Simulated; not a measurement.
# AlN (P6_3mc): V_N-Cd_Al, q = +2, part 2 of 2

How does the lattice of AlN (P6_3mc) respond to V_N-Cd_Al at charge +2, and which states lie at the filling edge? The model is a cell of 72 host atoms with 1 site emptied and Cd put on another atom's site.

Plane-wave PAW DFT, r2SCAN; relaxation and single points of a defect supercell at fixed charge in a uniform background.

So far: The starting structure; Relaxation, r2SCAN.

### Step 3. Levels and charges at this geometry

Level of this step: plane-wave PAW DFT, r2SCAN; single point of a charged defect supercell on the structure relaxed with r2SCAN; PAW set soft_1.

The relaxed structure is kept and the sampling changed to a 2×2×2 shifted mesh. This run also reports how far each state near the gap is spread.

The sampling is now a 2×2×2 shifted mesh.

Contents of qp2.point/input.yaml:

```yaml
crystal:
  checkpoint: "../qp2.relax.run"
  host: checkpoint
total_charge: 2
basis:
  ecutwfc: 500
  xc_grid: 2
hamiltonian:
  xc: r2scan
  pseudopotentials: { kind: paw, paw: { folder: soft_1 } }
kpoints:
  mp_grid: { grid: [2, 2, 2], shift: [0.5, 0.5, 0.5] }
scf:
  occupations: { method: fermi_dirac, width: 0.01 }
  max_iter: 80
output:
  forces: true
  eigenvalues: true
  charged_corrections:
    epsilon: [4.49, 4.49, 4.72]
    static_epsilon: [8.15, 8.15, 9.65]
    defect_position: [0.666667, 0.5, 0.47]
  eigenstates: { localisation: true }
  populations: true
checkpoint:
  read: "../qp2.relax.run"
  write: "../qp2.point.run"
  compress: false
  write_wavefunctions: false
  write_every: 100000
```

Started as:

```sh
> dft run input.yaml --threads 8 --pin off --max-ram 15073MiB --backend cpu --events-out ev --progress --plain --runs-dir out
```

Numbers of over 12 decimals in the logs are rounded to 6 here.

Output:

```text
[...]
crystal.checkpoint: the structure is that of <dir>, a `relax` run, at its step 7: its result, under r2scan at a charge of 2 e; 71 atoms read, 0 with a starting moment; crystal.structure_sha256 for this input is
[...]
Crystal: 71 atoms, lattice volume = 748.907 Å³
Basis set: ecut = 500 eV, 18913 PW (Γ), exchange–correlation on 144×144×150 points (8 copies of the dense FFT grid, shifted against one another)
Bands: 220, of which v1, the nominal top of the filled ones, is band 149 counted from 1 (148 counted from 0)
Symmetry: 1 space group operations
[...]
k-points: 4 of 8 (time reversal used)
[...]
Stability of the state it starts from, as read at its close in the unpolarized treatment: not read negative (Ritz values of 1 − χ₀K, real part plus size of imaginary part, from 1.1 to 1.8, by its mixing steps under no symmetry)
[...]
SCF iter   7: F=-40777.027018 eV  HF=-40777.027018 eV  |F-HF|=9.93e-9  |Δ(HF+E_count)|=   2.91e-8  Δρ=1.86e-6  dr2=2.50e-8  dr2_τ=3.90e-9  ethr=3.36e-11  ⟨swp⟩=9.0  Hψ=3565  notcnv=0
SCF 1 converged in 7 iterations: F = -40777.027018 eV  dr2 = 2.50e-8
[...]
SCF converged after 7 iterations
Free energy (F): -40777.027018 eV
[...]
Internal energy: -40777.027018 eV  (E = F + TS)
E sigma→0 (E₀):  -40777.027018 eV
Fermi energy:    8.032285 eV
[...]
--- Forces (eV/Å), atoms counted from 1 ---
  atom   1  Al     0.02316813    -0.02834754     0.00526673
  atom   2  Al    -0.00789415    -0.01233150    -0.02379379
  [... 23 atoms left out ...]
  atom  26  Al    -0.01301236     0.02218787    -0.02265980
  atom  27  N      0.01218894    -0.04331483     0.03440842
  [... 5 atoms left out ...]
  atom  33  Al     0.04481277    -0.02056663    -0.00507126
  atom  34  Al    -0.02573114     0.02574360    -0.04249168
  [... 1 atom left out ...]
  atom  36  Al     0.03465466    -0.01125354    -0.03553930
  [... 20 atoms left out ...]
  atom  57  Cd     0.00507139     0.01753633    -0.01620301
  atom  58  N      0.07894767    -0.05289485     0.00091857
  atom  59  N     -0.05572219    -0.00399714    -0.02480852
  [... 3 atoms left out ...]
  atom  63  N     -0.06130804     0.02957156     0.09290056
  [... 2 atoms left out ...]
  atom  66  N      0.04367743     0.02002711     0.02890221
  [... 5 atoms left out ...]
  max |Σ_I F_I| component: 2.55e-2 eV/Å
[...]
F Makov-Payne    = n/a  (the rows are of the electrons' constant alone; dft place-levels tells what screens the charge)
[...]
--- Band table (eV) ---
[...]
[... further k-points left out ...]
--- Löwdin populations: 71 sites ---
  site symbol       q [e]
     0     Al      1.8337
     1     Al      1.8289
  [... 23 atoms left out ...]
    25     Al      1.8619
    26      N      6.0478
  [... 5 atoms left out ...]
    32     Al      1.8627
    33     Al      1.8623
  [... 1 atom left out ...]
    35     Al      1.8817
  [... 20 atoms left out ...]
    56     Cd     18.5111
    57      N      6.1328
    58      N      6.0577
  [... 3 atoms left out ...]
    62      N      6.0980
  [... 2 atoms left out ...]
    65      N      6.1306
  [... 5 atoms left out ...]
  spilling = 0.008313 (of n_electrons = 298.000000)
```

It took 31 s on 8 threads of Arm Neoverse V2, shared host; peak memory 4.1 GiB; 4 min of CPU time.

Reading the cycles: dr2 is the Hartree energy of the density residual (eV), the measure of convergence; HF is the Harris–Foulkes estimate of the energy, which meets the free energy F at convergence.

Under r2SCAN at a 2×2×2 shifted mesh the largest force component on this structure is 0.09 eV/Å.

From eigenstates.tsv, first k-point; energies on the run's zero. The participation number counts the atoms that a state is spread over, of 71; bands count from 0.

```
spin  band  energy (eV)  occupation  participation  largest share on  share
both   143        6.604        2.00           39.1               N66   0.06
both   144        6.654        2.00           34.7               N23   0.06
both   145        6.747        2.00           33.6               N59   0.06
both   146        6.788        2.00           33.6               N54   0.06
both   147        7.141        2.00           10.7               N58   0.22
both   148        7.270        2.00           10.3               N66   0.19
both   149        8.957        0.00            9.5              Cd57   0.23
both   150       12.200        0.00           10.1              Al26   0.25
both   151       12.411        0.00           12.9              Al34   0.21
both   152       12.571        0.00           27.9              Al26   0.09
both   153       12.716        0.00           34.4              Al33   0.08
```

Under r2SCAN at the first k-point of a 2×2×2 shifted mesh, the highest filled state is spread over 10 of 71 atoms, and the lowest empty one, 1.69 eV above it, is spread over 10 of 71 atoms.

Löwdin populations of the atoms near the centre, and their excess over far atoms of the same element, which can also hold differences between inequivalent host sites (the log counts sites from 0):

```
atom  distance from the centre (Å)  electrons  excess
Cd57                          0.87     18.511       -
 N58                          2.55      6.133   0.073
 N66                          2.56      6.131   0.071
 N63                          2.60      6.098   0.038
Al34                          2.73      1.862   0.019
Al26                          2.73      1.862   0.018
 N59                          2.98      6.058  -0.002
Al33                          3.03      1.863   0.019
```

From the caveats of place-levels on the r2SCAN run of this state at a 2×2×2 shifted mesh, each cut to its opening words:

- charge +2: it parts from the run that its charge is read beside by 2 carriers, of which the mean alone is read, by its potential at epsilon [4.49, 4.49, 4.72], taken for [...]
- charge +2: its alignment with the host at atomic sites is doubtful: the mean over the far sites moves by -0.0588 eV from their farther parts to their nearer, more than [...]
- charge +2: the far atoms show a dipole or second moment of the defect's charge, for which the correction takes or leaves out 0.351 eV: further moments aren't read, and [...]

### Step 4. Outcome

- charge: +2
- total moment: none, the run has no spin polarisation
- energy gained in the first finished relaxation of this state as set up: 5.77 eV, from the randomly displaced start
- largest displacement from the ideal sites: 0.69 Å
- atoms nearest to the centre: Cd 0.87, N 2.55, N 2.56, N 2.60, Al 2.73, Al 2.73 Å
- correction by place-levels, image charge and alignment (r2SCAN): 1.58 eV
- highest filled state at the first k-point: spread over 10 of 71 atoms
- lowest empty state at the first k-point: 1.69 eV above it, spread over 10 of 71 atoms

At charge +2 the cell relaxes by 5.77 eV from its start (a figure that depends in part on that start) in its first finished relaxation; after the last one (r2SCAN) atoms stand up to 0.69 Å from the ideal sites; at the first k-point the highest filled state is spread over 10 of 71 atoms and the lowest empty one lies 1.69 eV above it. place-levels (r2SCAN) holds charge +2 at 0 μB (lowest) and 2 μB (0.35 eV over the lowest), and puts (+3/+2) at -0.06 eV (with band filling) and (+2/+1) at 0.17 eV above the valence top, with a gap of 4.88 eV. The energy fell by 5.767 eV from the randomly displaced start; against the sites as typed, Al33 ends farthest off, by 0.69 Å, once the mean shift is taken out. Against a neutral run at the same places, place-levels reads the difference in charge as narrow (1.01 Å where it is widest against the cell, wide from 1.40 Å); the carrier so read can be that of either run. Keep in mind: r2SCAN makes the gap too small and tends to spread out bound carriers; spin–orbit coupling, which can matter with heavy atoms, is left out.

[Logs are printed without paths, hosts, clocks, repeated set-up lines and the standing remarks that a program may print on its own settings, such as how far it seeks lower states.]

[Hosts, paths, dates, database ids (printed as entryN), source tags and the programs' standing remarks are cut or masked in the printed files.]

[A defect's name tells the site on which it was built; relaxed atoms can leave that site.]

[For some hosts the program warned that the k-mesh of the response run may be too coarse for force constants and the static dielectric constant; such warnings are not shown here.]
